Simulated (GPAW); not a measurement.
# RbBH4: optical spectrum from first principles

Wanted: where RbBH4 starts to absorb, how strongly, and its refractive index.

Method: DFT, LDA, plane-wave PAW (GPAW data sets), scalar-relativistic, RPA, optical limit, in GPAW 26.7.0.

This is a report of a sequence of runs, with most program output left out.

### Step 1. Set-up

Symmetry: C222, No. 21, orthorhombic system. The conventional cell has a = 5.134 Å, b = 5.368 Å, c = 3.910 Å, α = 90.00°, β = 90.00°, γ = 90.00°. Nearest to Rb lie 8 H at 2.42 to 2.49 Å and 4 B at 3.23 Å. Nearest to B lie 8 H at 1.12 to 2.90 Å and 4 Rb at 3.23 Å. Nearest to H lie 1 B at 1.12 Å and 4 H at 1.79 to 1.92 Å and 2 Rb at 2.42 to 2.49 Å. Farther neighbours are not listed.

### Step 2. Ground state

The self-consistent density comes first; it also tells whether there is a gap, which decides the occupations and the need for a Drude term.

This step: DFT, LDA, plane-wave PAW (GPAW data sets), scalar-relativistic, ground state (GPAW 26.7.0).

Contents of gs.py:

```python
from ase import Atoms
from ase.dft.bandgap import bandgap
from gpaw import GPAW, PW, FermiDirac

atoms = Atoms(['Rb', 'B', 'H', 'H', 'H', 'H'],
              cell=[[2.567150000000, -2.683950000000, 0.000000000000],
                    [2.567150000000, 2.683950000000, 0.000000000000],
                    [0.000000000000, 0.000000000000, 3.909800000000]],
              scaled_positions=[[0.000000000000, 0.000000000000, 0.000000000000],
                                [0.500000000000, 0.500000000000, 0.500000000000],
                                [0.501000000000, 0.741000000000, 0.327000000000],
                                [0.499000000000, 0.259000000000, 0.327000000000],
                                [0.259000000000, 0.499000000000, 0.673000000000],
                                [0.741000000000, 0.501000000000, 0.673000000000]],
              pbc=[True, True, True])
atoms.calc = GPAW(mode=PW(450), xc='LDA', kpts={'size': (6, 6, 6), 'gamma': True},
                  occupations=FermiDirac(0.05), maxiter=150, txt='gs.txt')
print('energy (eV)', atoms.get_potential_energy())
print('Fermi level (eV)', atoms.calc.get_fermi_level())
print('valence electrons', atoms.calc.get_number_of_electrons())
print('gap (eV)', bandgap(atoms.calc, output=None)[0])
print('direct gap (eV)', bandgap(atoms.calc, direct=True, output=None)[0])
atoms.calc.write('gs.gpw')
```

Launch:

```bash
$ OMP_NUM_THREADS=1 python gs.py
```

The job ended after 11 s (1 thread of Intel Xeon Platinum 8488C (Sapphire Rapids), shared host; peak memory 0.16 GiB).

This step gave:

| Property | Result |
| --- | --- |
| energy | -23.50 eV |
| Fermi energy | 2.774 eV |
| gap on the k-mesh | 4.893 eV |
| direct gap on the mesh | 5.048 eV |
| electrons | 16 |

There is a gap, 4.89 eV on this mesh (points off the mesh can give less), so no carriers' term is needed.

### Step 3. Bands for the response

At the fixed density, many empty bands are solved on the mesh of the response, since the spectrum sums over them.

This step: DFT, LDA, plane-wave PAW (GPAW data sets), scalar-relativistic, bands at fixed density (GPAW 26.7.0).

Contents of nscf.py:

```python
from ase.dft.bandgap import bandgap
from gpaw import GPAW, FermiDirac

calc = GPAW('gs.gpw').fixed_density(kpts={'size': (8, 8, 8), 'gamma': True}, nbands=34, convergence={'bands': 28},
                                    occupations=FermiDirac(0.001), txt='nscf.txt')
print('gap (eV)', bandgap(calc, output=None)[0])
print('direct gap (eV)', bandgap(calc, direct=True, output=None)[0])
print('top band over the Fermi level (eV)', min(calc.get_eigenvalues(kpt=k)[27] for k in range(len(calc.get_ibz_k_points()))) - calc.get_fermi_level())
calc.write('full.gpw', mode='all')
```

Launch:

```bash
$ OMP_NUM_THREADS=1 python nscf.py
```

Run time: 44 s. Hardware: 1 thread; peak memory 0.24 GiB.

Read-outs, printed or worked out from the files:

- direct gap on the mesh: 5.043 eV

### Step 4. Dielectric function, RPA

Local fields let the induced charge screen the field inside the cell, which as a rule lowers ε, most along directions where the density is uneven.

This step: DFT, LDA, plane-wave PAW (GPAW data sets), scalar-relativistic, RPA, optical limit (GPAW 26.7.0).

Contents of df.py:

```python
from gpaw.response.df import DielectricFunction

df = DielectricFunction('full.gpw', frequencies={'type': 'nonlinear', 'domega0': 0.03, 'omega2': 8},
                        ecut=50,
                        eta=0.1,
                        nbands=28,
                        txt='df.txt')
for direction in ['x', 'y', 'z']:
    df.get_dielectric_function(xc='RPA', direction=direction, filename=f'df_{direction}.csv')
```

Launch:

```bash
$ OMP_NUM_THREADS=1 python df.py
```

Wall time 8.1 s (1 thread); peak memory 0.23 GiB.

Numbers from this step:

| Quantity | Value |
| --- | --- |
| electronic dielectric constant ε∞, mean over x, y and z (by symmetry where fewer were run) | 2.892 |
| main peak of Im epsilon, first axis | 10.35 eV |

The Im ε has structure finer than the step of the table below, so its rows give means over 0.5 eV, whole bins alone (the curve runs from 0 to 19.9 eV). Peaks (eV: height): E ∥ x 8.52: 4.18, 10.38: 4.60, 14.49: 1.99; E ∥ y 8.77: 5.03, 10.38: 4.28, 14.59: 2.14; E ∥ z 9.48: 6.01, 15.25: 2.46.

Values under the direct gap are tails of Lorentzian lines. Table of Im ε by photon energy; means over each step:

```csv
photon energy (eV),E ∥ x,E ∥ y,E ∥ z
0.5,0.00187,0.00187,0.00160
1.0,0.00381,0.00382,0.00325
1.5,0.00593,0.00595,0.00502
2.0,0.00833,0.00837,0.00698
2.5,0.0112,0.0113,0.00923
3.0,0.0148,0.0150,0.0119
3.5,0.0196,0.0200,0.0152
4.0,0.0269,0.0280,0.0196
4.5,0.0402,0.0456,0.0255
5.0,0.0984,0.170,0.0348
5.5,0.399,0.432,0.0552
6.0,0.697,0.636,0.129
6.5,0.878,0.768,0.329
7.0,0.956,0.858,0.879
7.5,1.35,1.30,1.34
8.0,2.91,2.94,1.59
8.5,3.84,4.46,3.07
9.0,3.64,4.29,4.93
9.5,3.78,3.50,5.64
10.0,4.18,4.02,4.65
10.5,4.28,4.01,4.64
11.0,3.42,2.95,3.08
11.5,3.11,2.51,2.44
12.0,2.46,2.07,1.62
12.5,1.72,1.55,1.30
13.0,1.41,1.37,1.49
13.5,1.39,1.52,1.28
14.0,1.58,1.62,1.20
14.5,1.93,2.00,1.65
15.0,1.74,1.91,2.13
15.5,1.69,1.83,2.05
16.0,1.85,1.95,1.68
16.5,1.90,1.94,1.70
17.0,1.77,1.73,1.60
17.5,1.40,1.36,1.25
18.0,1.06,1.07,1.28
18.5,1.06,1.13,1.12
19.0,1.08,1.11,1.03
19.5,1.08,1.04,1.10
```

Table of Re ε by photon energy:

```csv
photon energy (eV),E ∥ x,E ∥ y,E ∥ z
0.0,2.93,2.92,2.83
0.5,2.93,2.92,2.84
1.0,2.95,2.93,2.85
1.5,2.97,2.96,2.87
2.0,3.01,2.99,2.90
2.5,3.05,3.04,2.94
3.0,3.12,3.11,2.99
3.5,3.20,3.19,3.06
4.0,3.32,3.31,3.15
4.5,3.48,3.48,3.26
5.0,3.74,3.77,3.41
5.5,3.96,3.88,3.61
6.0,4.21,4.04,3.90
6.5,4.14,4.10,4.37
7.0,4.26,4.36,4.57
7.5,4.90,5.03,4.57
8.0,5.10,5.36,5.11
8.5,4.05,4.45,6.00
9.0,3.48,2.53,4.65
9.5,2.92,2.00,2.37
10.0,2.61,2.12,1.64
10.5,0.909,0.690,0.175
11.0,0.314,0.261,-0.524
11.5,0.163,0.500,-0.269
12.0,-0.134,0.379,-0.0856
12.5,0.0219,0.326,0.570
13.0,0.521,0.989,0.926
13.5,0.808,1.01,0.605
14.0,1.36,1.40,1.39
14.5,0.865,1.20,1.38
15.0,0.686,0.824,1.33
15.5,0.842,0.937,0.457
16.0,0.650,0.595,0.354
16.5,0.570,0.597,0.665
17.0,0.0486,-0.0577,0.267
17.5,0.104,0.0184,0.320
18.0,0.113,0.207,0.361
18.5,0.418,0.386,0.322
19.0,0.394,0.390,0.502
19.5,0.397,0.472,0.498
```

The Im ε, E ∥ x has structure finer than the step of the table below, so its rows give means over 1 eV, whole bins alone (the curve runs from 0 to 19.9 eV). Peaks (eV: height): without local fields 8.5: 4.70, 10.1: 5.54, 14.2: 2.99, 16.6: 2.69; with local fields 8.5: 4.18, 10.4: 4.60, 14.5: 1.99.

Values under the direct gap are tails of Lorentzian lines. Table of Im ε, E ∥ x by photon energy; means over each step:

```csv
photon energy (eV),without local fields,with local fields
1,0.00446,0.00383
2,0.00977,0.00839
3,0.0174,0.0149
4,0.0322,0.0276
5,0.176,0.150
6,0.783,0.666
7,1.19,1.01
8,3.28,2.76
9,4.44,3.74
10,5.13,4.19
11,3.41,3.55
12,2.17,2.42
13,1.59,1.45
14,2.39,1.62
15,2.33,1.76
16,2.25,1.82
17,2.40,1.73
18,1.86,1.13
19,1.62,1.09
```

The reflectivity at normal incidence has structure finer than the step of the table below, so its rows give means over 1 eV, whole bins alone (the curve runs from 0 to 19.9 eV). Peaks (eV: height): E ∥ x 8.5: 21.2, 10.8: 25.9, 11.4: 24.3, 14.6: 12.7, 17.1: 19.3; E ∥ y 8.8: 23.9, 10.7: 24.9, 11.6: 20.1, 14.7: 13.0, 17.0: 20.0; E ∥ z 9.5: 27.8, 10.6: 31.2, 13.3: 11.6, 15.3: 16.2, 17.2: 15.9.

Reflectivity at normal incidence against photon energy; means over each step:

```csv
photon energy (eV),E ∥ x (%),E ∥ y (%),E ∥ z (%)
1,6.96,6.92,6.56
2,7.21,7.17,6.77
3,7.68,7.64,7.16
4,8.51,8.49,7.80
5,10.2,10.2,8.86
6,11.8,11.4,10.9
7,13.2,13.3,13.8
8,18.7,19.6,16.7
9,19.0,21.3,24.2
10,21.5,20.5,25.8
11,23.0,21.6,27.4
12,21.8,17.2,18.7
13,11.8,8.98,9.46
14,9.13,8.97,6.56
15,11.6,12.1,12.2
16,12.3,13.2,13.1
17,16.8,17.3,14.4
18,13.8,12.9,11.5
19,9.91,10.3,9.18
```

The refractive index n and extinction k by photon energy:

```csv
photon energy (eV),"n, E ∥ x","k, E ∥ x","n, E ∥ y","k, E ∥ y"
0,1.71,0,1.71,0
1,1.72,0.00111,1.71,0.00111
2,1.73,0.00240,1.73,0.00241
3,1.77,0.00417,1.76,0.00423
4,1.82,0.00732,1.82,0.00760
5,1.94,0.0208,1.94,0.0471
6,2.06,0.179,2.02,0.145
7,2.08,0.217,2.10,0.195
8,2.36,0.680,2.41,0.677
9,2.06,0.866,1.89,1.03
10,1.93,1.06,1.83,1.11
11,1.31,1.18,1.26,1.15
12,1.10,1.16,1.13,0.942
13,1.02,0.718,1.16,0.602
14,1.30,0.578,1.32,0.582
15,1.14,0.776,1.21,0.806
16,1.14,0.810,1.15,0.856
17,0.967,0.942,0.913,0.944
18,0.758,0.679,0.793,0.649
19,0.880,0.617,0.889,0.633
```

Optical constants at common wavelengths, from n + ik = √ε:

```csv
wavelength (nm),n x,k x,R (%) x,1/α x,n y,k y,R (%) y,1/α y
1550,1.71,0.001,6.9,140 µm,1.71,0.001,6.9,140 µm
800,1.72,0.002,7.1,36 µm,1.72,0.002,7.0,36 µm
532,1.74,0.003,7.3,15 µm,1.74,0.003,7.3,14 µm
405,1.77,0.004,7.7,7.5 µm,1.77,0.004,7.7,7.4 µm
365,1.78,0.005,7.9,5.6 µm,1.78,0.005,7.9,5.5 µm
308,1.82,0.007,8.5,3.3 µm,1.82,0.008,8.5,3.2 µm
193,2.05,0.206,12.3,75 nm,2.00,0.171,11.4,90 nm
```

Below the direct gap, k and the depth come from the tails of the Lorentzian lines, not from transitions.

Rows near the edge hang on the gap, which this functional as a rule makes too small, and phonon-assisted absorption is left out.

### Step 5. Summary of results

```yaml
electronic_dielectric_constant_eps_infinity_mean_over_x_y_and_z_by_symmetry_where_fewer_were_run_rpa: 2.89
main_peak_of_im_epsilon_first_axis: 10.3 eV
```

**Reading.** At this level (LDA, RPA) RbBH4 has a mean ε∞ = 2.89 and n = 1.71 at 1550 nm (E ∥ x), and Im ε peaks at 10.3 eV (E ∥ x). On the mesh the gap is 4.89 eV and the least direct gap 5.04 eV, so on this mesh the band edges lie at different points. Local fields change the static value along x from 3.19 to 2.93 (-8 %). Distinct maxima of Im ε, read by a parabola through the highest points, lie at 8.51 eV (4.2), 9.21 eV (4.0), 10.35 eV (4.6) and 10.75 eV (4.2) for E ∥ x. The static values by axis are 2.93 (x), 2.92 (y), 2.83 (z). Excitons and phonon-assisted transitions are missing; LDA gaps are as a rule too small, which pulls the onset down and ε∞ up. The sum runs over mesh points, so small or evenly spaced maxima can still be ripples of the mesh. Besides steps told in other documents, this task had 1 run with a known fault of program or setting; those not told in a step above aren't shown.

[Machine, clock and banner lines and Python warnings are left out of the logs.]

[Logs are printed without paths, hosts, clocks, repeated set-up lines and the standing remarks that a program may print on its own settings, such as how far it seeks lower states.]

[Hosts, paths, dates, database ids (printed as entryN), source tags and the programs' standing remarks are cut or masked in the printed files.]
